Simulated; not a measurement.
**Band extrema and thermoelectric coefficients of Cu2O (Cuprite)**

Wanted: the gap, valleys, effective masses and constant-relaxation-time transport of Cu2O (Cuprite).

Calculated with an electronic-structure code; DFT PBEsol, scalar-relativistic, plane waves, PAW.

The experiments to compare with:

“Phonons, Nature of Bonding and Their Relation to Anomalous Thermal Expansion Behavior of M2O (M=Au, Ag, Cu)” (2013, arxiv:1311.4701) quotes from earlier work for Cu2O, cuprite, simple cubic (powder, 293 K): lattice constant a (cubic lattice parameter) 4.268 Å [room-temperature value, includes thermal expansion effects].

For Cu2O, cuprite (literature value for bulk), “Importance of surface oxygen vacancies for ultrafast hot carrier relaxation and transport in Cu2O” (2021, arxiv:2103.03167) quotes earlier work: band gap (direct band gap, experimental column) 2.17 eV.

For Cu2O, cuprite (earlier experiment), “Magneto-absorption spectra of hydrogen-like yellow exciton series in cuprous oxide: excitons in strong magnetic fields” (2018, pmc:5959916) quotes earlier work: effective mass (electron, lowest conduction band, in m0) 0.99 m0 [Literature cyclotron resonance value; may include polaronic enhancement].

The database entry behind the starting cell differs from later determinations by our own check (0.1 to 0.3 % short, probably kX units), so it need not match the best structure at ambient conditions.

### 1. Set-up

Symmetry: Pn-3m, No. 224, cubic system. The conventional cell has a = 4.260 Å, b = 4.260 Å, c = 4.260 Å, α = 90.00°, β = 90.00°, γ = 90.00°. Nearest to Cu lie 2 O at 1.84 Å. O has 4 Cu at 1.84 Å nearest. Farther neighbours and most contacts between anions are not listed.

### 2. A first look on a coarse mesh

A cheap first run: it tells metal from semiconductor and sets the mesh and the occupations of what follows.

File input.yaml:

```yaml
crystal:
  lattice:
    - [4.26, 0.0, 0.0]
    - [0.0, 4.26, 0.0]
    - [0.0, 0.0, 4.26]
  atoms:
    - { symbol: Cu, position: [0.25, 0.25, 0.25] }
    - { symbol: Cu, position: [0.25, 0.75, 0.75] }
    - { symbol: Cu, position: [0.75, 0.75, 0.25] }
    - { symbol: Cu, position: [0.75, 0.25, 0.75] }
    - { symbol: O, position: [0.0, 0.0, 0.0] }
    - { symbol: O, position: [0.5, 0.5, 0.5] }
kpoints:
  mp_grid: { grid: [4, 4, 4] }
hamiltonian:
  xc: pbesol
scf:
  occupations: { method: gaussian, width: 0.1 }
output:
  forces: true
  stress: true
  eigenvalues: true
```

Command:

```
$ dft run input.yaml --threads 16 --pin off --max-ram 61440MiB --backend cuda --events-out ev --progress --plain --runs-dir out
```

Numbers of over 12 decimals in the logs are rounded to 6 here.

What it wrote:

```text
Engine: dft, aarch64-unknown-linux-gnu
Pseudopotentials: kind: paw
Pseudopotential: Cu, paw, valence charge 19, recommended cutoff 420 eV (normal), Cu.paw
Pseudopotential: O, paw, valence charge 6, recommended cutoff 420 eV (normal), O.paw
Functional definition: PBEsol
  exchange = pbesol_x
  correlation = pbesol_c
device memory: the entry about to start is reckoned to put 6.6 GiB on a device that reports 182.5 GiB free
GPU FFT provider: cuFFT
GPU libraries: cuBLAS 13.8.1, cuFFT 12.4.0, cuSOLVER 12.3.2
GPU matrix products: emulated (plane waves: as basis.precision tells), large ones in fixed point in workspaces of 1.00 GiB
Crystal: 6 atoms, lattice volume = 77.309 Å³
Basis set: ecut = 420 eV, 1503 PW (Γ), exchange–correlation on 60×60×60 points (8 copies of the dense FFT grid, shifted against one another)
Bands: 53, of which v1, the nominal top of the filled ones, is band 44 counted from 1 (43 counted from 0)
Symmetry: 48 space group operations
Space group: Pn-3m (ITA 224), of the structure as read, at distance tolerance 4.3e-5 Å
k-points: 10 of 64
Non-local potential: Cu, projectors of the file, l = 0: 3, l = 1: 2, l = 2: 3, l = 3: 1
Non-local potential: O, projectors of the file, l = 0: 2, l = 1: 2, l = 2: 1
PAW form: soft (Blöchl's): semilocal exchange-correlation on the pseudo side does not see the compensation charge
PAW frozen core: Cu, regenerated for the run's functional, and the local potential with it (the file was generated under x = pbe(κ = 0.804, μ = 0.219515), c = pbe(β = 0.066725))
PAW frozen core: O, regenerated for the run's functional, and the local potential with it (the file was generated under x = pbe(κ = 0.804, μ = 0.219515), c = pbe(β = 0.066725))
PAW one-centre angular grid: Cu, 590 points (default); XC on 64 Gauss nodes
PAW one-centre angular grid: O, 110 points (default); XC on 64 Gauss nodes
Initial density: superposition of atomic densities (neutral atoms: chi_scale 0, normalization atom), corrected by the library's trained network
Initial wavefunctions: pseudopotential atomic-orbital guess
GPU buffer pool allocated for 27000 grid points (all kernels)
GPU transforms: local potential and band sums: pruned to the plane-wave sphere, on 30×30×30
Functional: x = pbesol(κ = 0.804, μ = 0.123457), c = pbesol(β = 0.046)
SCF iter   1: F=—  HF=-27473.956332 eV  |F-HF|=—  |Δ(HF+E_count)|=         —  Δρ=1.93e-2  dr2=1.88e-1  ethr=1.77e-3  ⟨swp⟩=6.4  Hψ=1964  notcnv=0  defer=4
preconditioner: auto → Resta (q_TF=auto, 2.788 Å⁻¹)  ε∞=11.2  [insulator: Δε(μ)=0.493 eV  Ē_g=9.890 eV  σ=0.100 eV  W_gap=1.00  n_scr=26 (ndim 8)  ℏωp=31.6 eV  f_vac=0.023  D(μ)=0.00/eV (n_scr^D=0)  ε∞_Penn≈11.2]
SCF iter   2: F=—  HF=-27473.925047 eV  |F-HF|=—  |Δ(HF+E_count)|=   3.13e-2  Δρ=9.33e-3  dr2=3.49e-2  ethr=2.14e-4  ⟨swp⟩=2.1  Hψ=939  notcnv=0  defer=30
SCF iter   3: F=—  HF=-27473.912424 eV  |F-HF|=—  |Δ(HF+E_count)|=   1.26e-2  Δρ=3.86e-3  dr2=7.65e-3  ethr=3.97e-5  ⟨swp⟩=2.0  Hψ=890  notcnv=0  defer=20
automatic band count: iteration 3 solves 52 bands in place of 53: the levels show a gap, and the empty bands left out lie too high to hold charge; the band table lists the bands solved (type scf.n_extra_bands for more)
SCF iter   4: F=—  HF=-27473.911447 eV  |F-HF|=—  |Δ(HF+E_count)|=   9.77e-4  Δρ=1.33e-3  dr2=1.16e-3  ethr=8.69e-6  ⟨swp⟩=1.9  Hψ=591  notcnv=0  defer=20
SCF iter   5: F=—  HF=-27473.911547 eV  |F-HF|=—  |Δ(HF+E_count)|=   1.00e-4  Δρ=3.63e-4  dr2=5.99e-5  ethr=1.32e-6  ⟨swp⟩=2.2  Hψ=670  notcnv=0  defer=20
SCF iter   6: F=—  HF=-27473.911310 eV  |F-HF|=—  |Δ(HF+E_count)|=   2.37e-4  Δρ=8.26e-5  dr2=4.66e-6  ethr=6.80e-8  ⟨swp⟩=2.1  Hψ=752  notcnv=0  defer=20
SCF iter   7: F=—  HF=-27473.911310 eV  |F-HF|=—  |Δ(HF+E_count)|=   7.69e-9  Δρ=3.74e-5  dr2=8.82e-7  ethr=5.29e-9  ⟨swp⟩=1.0  Hψ=500  notcnv=0  defer=20
SCF iter   8: F=-27473.911310 eV  HF=-27473.911310 eV  |F-HF|=8.69e-10  |Δ(HF+E_count)|=   1.46e-8  Δρ=2.65e-6  dr2=5.27e-9  ethr=1.14e-10  ⟨swp⟩=6.5  Hψ=2069  notcnv=0
SCF 1 converged in 8 iterations: F = -27473.911310 eV  dr2 = 5.27e-9
  greatest PAW one-centre occupation: 1.000 electrons in one spin orbital (limit 2), on the Cu atom at site 0 (counted from 0), in its partial waves of l = 0
SCF converged after 8 iterations
Free energy (F): -27473.911310 eV
Harris-Foulkes:  -27473.911310 eV  (|F-HF|=8.69e-10)
Internal energy: -27473.911304 eV  (E = F + TS)
E sigma→0 (E₀):  -27473.911307 eV
Entropy (-TS):   -0.000006 eV (-0.001 meV/atom)
Fermi energy:    11.093646 eV
--- Per-component energies (eV) ---
  E_band       = -1838.998004
  E_kinetic    = 1543.218319
  E_local      = -19733.883704  (includes V_loc(G=0)·N_el)
  E_nonlocal   = 1684.478109
  E_hartree    = 8599.727302
  E_xc         = -493.692434
  E_vxc        = -637.853862  (∫ρ·V_xc dr)
  E_paw        = -6824.401078  (= ΣΔE_a)
  E_vpaw       = -1894.422975  (= ΣTr[D̂ρ^β])
  E_aug_tail   = 0.005946  (compensation charges beyond the density's cutoff)
  E_ewald      = -12250.259150
  E_core_change = 0.895385  (= ΣΔE_core)
  E_smearing   = -0.000006  (= −TS)
  E_closure    = 0.000000  (closes the sum)
  Σ components = -27473.911310   (vs F -27473.911310, Δ=0.00e0)
--- Forces (eV/Å), atoms counted from 1 ---
  atom   1  Cu     0.00000000     0.00000000     0.00000000
  atom   2  Cu     0.00000000     0.00000000     0.00000000
  atom   3  Cu     0.00000000    -0.00000000    -0.00000000
  atom   4  Cu     0.00000000    -0.00000000     0.00000000
  atom   5  O      0.00000000    -0.00000000     0.00000000
  atom   6  O     -0.00000000    -0.00000000     0.00000000
  max |Σ_I F_I| component: 5.78e-19 eV/Å
--- Stress (GPa, compression-positive) ---
       -3.118947      -0.000000       0.000000
       -0.000000      -3.118947       0.000000
        0.000000       0.000000      -3.118947
  P = ⅓ Tr σ = -3.1189 GPa (-31.189 kbar)
--- Band table (eV; the first three rows and the last of 10) ---
  k-point 0: bands = [... 40 lower, 9.2833, 10.8342, 10.8342, 10.8342, 11.3325, 11.9740, 11.9740, 18.6966, ... 4 higher]
  k-point 1: bands = [... 40 lower, 9.2872, 9.4490, 10.6824, 10.6824, 11.8588, 12.9015, 13.3768, 17.7457, ... 4 higher]
  k-point 2: bands = [... 40 lower, 9.6414, 9.6414, 10.4314, 10.4314, 13.0544, 13.0544, 14.9880, 14.9880, ... 4 higher]
  k-point 9: bands = [... 40 lower, 9.8274, 10.2662, 10.2662, 10.2662, 13.1973, 13.1973, 13.1973, 15.6722, ... 4 higher]
```

It took 2.3 s on 1 × NVIDIA GB200 with 16 threads of Arm Neoverse V2, shared host; peak memory 1 GiB.

Reading the cycles: dr2 is the Hartree energy of the density residual (eV), the measure of convergence; HF is the Harris–Foulkes estimate of the energy, which meets the free energy F at convergence.

A gap read on the k-mesh alone can miss the band edges.

Numbers from this step:

- free energy: -27473.9113 eV
- pressure: -3.119 GPa
- energy per atom: -4578.9852 eV
- volume per atom: 12.88 Å³
- VBM k: 0, 0, 0
- CBM k: 0, 0, 0
- gap on the ground-state mesh: 0.4982 eV
- direct gap on the ground-state mesh: 0.4982 eV

The cell starts stretched (-3.1 GPa), and the mesh shows a gap of 0.50 eV.

### 3. Relaxing the structure

Gaps and masses hang on the geometry, which is therefore relaxed at this level first.

input.yaml, the sections that differ from step 2:

```yaml
kpoints:
  mp_grid: { grid: [8, 8, 8] }
scf:
  occupations: { method: gaussian, width: 0.02 }
relax:
  adjacent_minimum: "off"
  f_tol: 0.005
  max_steps: 80
  cell: { stress_tol: 0.05 }
# crystal, hamiltonian, output: as in step 2
```

What it wrote:

```text
[...]
concurrent solve slots: 12 of 16 are kept, ahead of what memory takes: no pass of the eigensolver takes more rounds on 12
[...]
Crystal: 6 atoms, lattice volume = 77.309 Å³
Basis set: ecut = 420 eV, 1503 PW (Γ), exchange–correlation on 60×60×60 points (8 copies of the dense FFT grid, shifted against one another)
Bands: 53, of which v1, the nominal top of the filled ones, is band 44 counted from 1 (43 counted from 0)
Symmetry: 48 space group operations
[...]
k-points: 35 of 512
[...]
SCF iter   1: F=—  HF=-27473.972236 eV  |F-HF|=—  |Δ(HF+E_count)|=         —  Δρ=1.99e-2  dr2=2.02e-1  ethr=1.77e-3  ⟨swp⟩=6.3  Hψ=6410  notcnv=0  defer=2
[...]
SCF iter   2: F=—  HF=-27473.939644 eV  |F-HF|=—  |Δ(HF+E_count)|=   3.26e-2  Δρ=9.82e-3  dr2=3.86e-2  ethr=2.30e-4  ⟨swp⟩=2.1  Hψ=3271  notcnv=0  defer=104
[...]
SCF iter   8: F=-27473.924407 eV  HF=-27473.924407 eV  |F-HF|=1.39e-9  |Δ(HF+E_count)|=  6.51e-10  Δρ=2.90e-6  dr2=5.70e-9  ethr=1.14e-10  ⟨swp⟩=7.2  Hψ=7528  notcnv=0
SCF 1 converged in 8 iterations: F = -27473.924407 eV  dr2 = 5.70e-9
[...]
relax step   1: F+E_penalty+E_count = -27473.92440657 eV  Δ(F+E_penalty+E_count) = +0.000e0 eV  max|allowed force component| = 3.084e-18 eV/Å  Δτ_max = 0.0000 Å  P = -3.272 GPa  Ω = 77.309 Å³  (8 SCF iters, dr2 threshold 1.00e-7 eV, accepted)
[...]
Crystal: 6 atoms, lattice volume = 76.349 Å³
[...]
iter 1 solved again at ethr=6.11e-6 eV; its pass at ethr=3.10e-3 eV (dr2=5.38e-3 eV) is discarded
[...]
SCF iter   2: F=—  HF=-27473.942279 eV  |F-HF|=—  |Δ(HF+E_count)|=   9.35e-5  Δρ=1.90e-3  dr2=1.34e-3  ethr=6.05e-6  ⟨swp⟩=2.2  Hψ=3159  notcnv=0
[...]
SCF iter   6: F=-27473.941920 eV  HF=-27473.941920 eV  |F-HF|=4.52e-8  |Δ(HF+E_count)|=   1.67e-6  Δρ=2.10e-5  dr2=3.19e-7  ethr=6.82e-10  ⟨swp⟩=3.1  Hψ=7454  notcnv=0
SCF 2 converged in 6 iterations: F = -27473.941920 eV  dr2 = 3.19e-7
relax step   2: F+E_penalty+E_count = -27473.94192044 eV  Δ(F+E_penalty+E_count) = -1.751e-2 eV  max|allowed force component| = 5.782e-17 eV/Å  Δτ_max = 0.0000 Å  P = -1.746 GPa  Ω = 76.349 Å³  energy of the carried Pulay correction = +2.438e-3 eV  (6 SCF iters, dr2 threshold 6.00e-7 eV, accepted)
[...]
relax step   3: F+E_penalty+E_count = -27473.95029480 eV  Δ(F+E_penalty+E_count) = -8.374e-3 eV  max|allowed force component| = 4.318e-17 eV/Å  Δτ_max = 0.0000 Å  P = +0.084 GPa  Ω = 75.280 Å³  energy of the carried Pulay correction = +5.190e-3 eV  (6 SCF iters, dr2 threshold 6.00e-7 eV, accepted)
[...]
relax step   4: F+E_penalty+E_count = -27473.95018617 eV  Δ(F+E_penalty+E_count) = +1.086e-4 eV  max|allowed force component| = 4.626e-18 eV/Å  Δτ_max = 0.0000 Å  P = +0.001 GPa  Ω = 75.327 Å³  energy of the carried Pulay correction = +5.069e-3 eV  (6 SCF iters, dr2 threshold 1.75e-8 eV, accepted)
[...]
relax step   5: F+E_penalty+E_count = -27473.94574988 eV  Δ(F+E_penalty+E_count) = +4.436e-3 eV  max|allowed force component| = 1.002e-17 eV/Å  Δτ_max = 0.0000 Å  P = -0.088 GPa  Ω = 75.327 Å³  stress off target by 8.77e-2 GPa  SCF on the basis re-selected at this cell (its energy is not comparable with the rows above)  (7 SCF iters)
[...]
relax step   6: F+E_penalty+E_count = -27473.94588926 eV  Δ(F+E_penalty+E_count) = -1.394e-4 eV  max|allowed force component| = 2.891e-17 eV/Å  Δτ_max = 0.0000 Å  P = +0.000 GPa  Ω = 75.277 Å³  energy of the carried Pulay correction = +1.258e-4 eV  (6 SCF iters, dr2 threshold 1.92e-8 eV, accepted)
[...]
relax step   7: F+E_penalty+E_count = -27473.94584088 eV  Δ(F+E_penalty+E_count) = +4.838e-5 eV  max|allowed force component| = 2.968e-17 eV/Å  Δτ_max = 0.0000 Å  P = -0.002 GPa  Ω = 75.277 Å³  stress off target by 1.79e-3 GPa  SCF on the basis re-selected at this cell (its energy is not comparable with the rows above)  (5 SCF iters)
[...]
SCF converged after 5 iterations
Free energy (F): -27473.945841 eV
[...]
Internal energy: -27473.945841 eV  (E = F + TS)
E sigma→0 (E₀):  -27473.945841 eV
Fermi energy:    11.578468 eV
[...]
--- Stress (GPa, compression-positive) ---
       -0.001789      -0.000000      -0.000000
       -0.000000      -0.001789       0.000000
       -0.000000       0.000000      -0.001789
  P = ⅓ Tr σ = -0.0018 GPa (-0.018 kbar)
--- Band table (eV; the first three rows and the last of 35) ---
  k-point 0: bands = [... 40 lower, 9.6858, 11.2977, 11.2977, 11.2977, 11.8584, 12.3512, 12.3512, 19.3243, ... 5 higher]
  k-point 1: bands = [... 40 lower, 9.6694, 10.6447, 11.2568, 11.2568, 11.9956, 12.6194, 13.0543, 18.9751, ... 5 higher]
  k-point 2: bands = [... 40 lower, 9.6869, 9.8390, 11.1396, 11.1396, 12.3876, 13.3110, 13.8532, 18.2563, ... 5 higher]
  k-point 34: bands = [... 40 lower, 10.2644, 10.7084, 10.7084, 10.7084, 13.6240, 13.6240, 13.6240, 16.2318, ... 5 higher]
--- Relaxed structure (5 steps of the walk, 5 accepted, 2 SCFs on fresh bases) ---
  F+E_penalty+E_count = -27473.94584088 eV   max|allowed force component| = 2.968e-17 eV/Å   (the final SCF, on the basis selected at the relaxed cell)
  cell:  # Å, volume = 75.2772 Å³
    - [4.222353, 0, 0]
    - [0, 4.222353, 0]
    - [0, 0, 4.222353]
  atoms:
    - { symbol: Cu, position: [0.25, 0.25, 0.25] }
    - { symbol: Cu, position: [0.25, 0.75, 0.75] }
    - { symbol: Cu, position: [0.75, 0.75, 0.25] }
    - { symbol: Cu, position: [0.75, 0.25, 0.75] }
    - { symbol: O, position: [0, 0, 0] }
    - { symbol: O, position: [0.5, 0.5, 0.5] }
```

Elapsed: 5.1 s, on 1 × NVIDIA GB200 with 16 threads; peak memory 1.1 GiB.

Step by step:

```tsv
step	energy less that of the first step (eV)	largest force component (eV/Å)	pressure (GPa)	volume (Å³)
1	0.0000	0.0000	-3.27	77.31
2	-0.0175	0.0000	-1.75	76.35
3	-0.0259	0.0000	0.08	75.28
4	-0.0258	0.0000	0.00	75.33
5	-0.0213	0.0000	-0.09	75.33
6	-0.0215	0.0000	0.00	75.28
7	-0.0214	0.0000	0.00	75.28
```

The log counts 2 steps on a newly chosen plane-wave basis, not all of them marked here; energy and pressure can jump at such steps.

Forces are held to the 48 operations that the run works with; a distortion that breaks them can't arise in this run.

```tsv
conventional cell, symmetrised	before	after	change
a (Å)	4.260	4.222	-0.9 %
b (Å)	4.260	4.222	-0.9 %
c (Å)	4.260	4.222	-0.9 %
volume (Å³/atom)	12.88	12.55	-2.6 %
```

The relaxed structure:

```xyz
6
Lattice="4.2224 0.0000 0.0000 0.0000 4.2224 0.0000 0.0000 0.0000 4.2224" Properties=species:S:1:pos:R:3 pbc="T T T"
Cu    1.0556    1.0556    1.0556
Cu    1.0556    3.1668    3.1668
Cu    3.1668    3.1668    1.0556
Cu    3.1668    1.0556    3.1668
O     0.0000    0.0000    0.0000
O     2.1112    2.1112    2.1112
```

This step gave:

- free energy: -27473.9458 eV
- pressure: -0.001789 GPa
- energy per atom: -4578.9910 eV
- volume per atom: 12.55 Å³
- gap on the ground-state mesh: 0.5607 eV
- direct gap on the ground-state mesh: 0.5607 eV

The relaxation ends with a pressure of 0.00 GPa.

### 4. Tight relaxation

The runs that follow take small differences, which need a base closer to rest than an ordinary relaxation gives.

Edit input.yaml of step 3 so:

```diff
@@ -2,5 +2,5 @@
   lattice:
-    - [4.26, 0.0, 0.0]
-    - [0.0, 4.26, 0.0]
-    - [0.0, 0.0, 4.26]
+    - [4.2223527861, 0.0, 0.0]
+    - [0.0, 4.2223527861, 0.0]
+    - [0.0, 0.0, 4.2223527861]
   atoms:
@@ -17,3 +17,3 @@
 scf:
-  occupations: { method: gaussian, width: 0.02 }
+  occupations: { method: fixed }
 output:
@@ -24,4 +24,4 @@
   adjacent_minimum: "off"
-  f_tol: 0.005
-  max_steps: 80
-  cell: { stress_tol: 0.05 }
+  f_tol: 0.001
+  max_steps: 60
+  cell: { stress_tol: 0.01 }
```

What it wrote:

```text
[...]
Crystal: 6 atoms, lattice volume = 75.277 Å³
Basis set: ecut = 420 eV, 1419 PW (Γ), exchange–correlation on 60×60×60 points (8 copies of the dense FFT grid, shifted against one another)
Bands: 53, of which v1, the nominal top of the filled ones, is band 44 counted from 1 (43 counted from 0)
Symmetry: 48 space group operations
[...]
cell:  # Å, volume = 75.2772 Å³
    - [4.2223527861, 0.0, 0.0]
    - [0.0, 4.2223527861, 0.0]
    - [0.0, 0.0, 4.2223527861]
  atoms:
    - { symbol: Cu, position: [0.25, 0.25, 0.25] }
    - { symbol: Cu, position: [0.25, 0.75, 0.75] }
    - { symbol: Cu, position: [0.75, 0.75, 0.25] }
    - { symbol: Cu, position: [0.75, 0.25, 0.75] }
    - { symbol: O, position: [0.0, 0.0, 0.0] }
    - { symbol: O, position: [0.5, 0.5, 0.5] }
[key lines of the parts left out:]
SCF converged after 7 iterations
Free energy (F): -27473.945841 eV
Fermi energy:    11.297741 eV
P = ⅓ Tr σ = -0.0018 GPa (-0.018 kbar)
```

The job ended after 3 s (1 × NVIDIA GB200 with 16 threads; peak memory 1.1 GiB; 6.4 s of CPU time).

Little changed from the start: no atom moved by 0.005 Å and no cell edge by 0.1 %.

Numbers from this step:

| Quantity | Value |
| --- | --- |
| pressure | -0.001808 GPa |

(Continued in part 2 of 2.)

[Launcher and loader lines and one remark on files are left out of these logs.]

[Logs are printed without paths, hosts, clocks, repeated set-up lines and the standing remarks that a program may print on its own settings, such as how far it seeks lower states.]

[Hosts, paths, dates, database ids (printed as entryN), source tags and the programs' standing remarks are cut or masked in the printed files.]
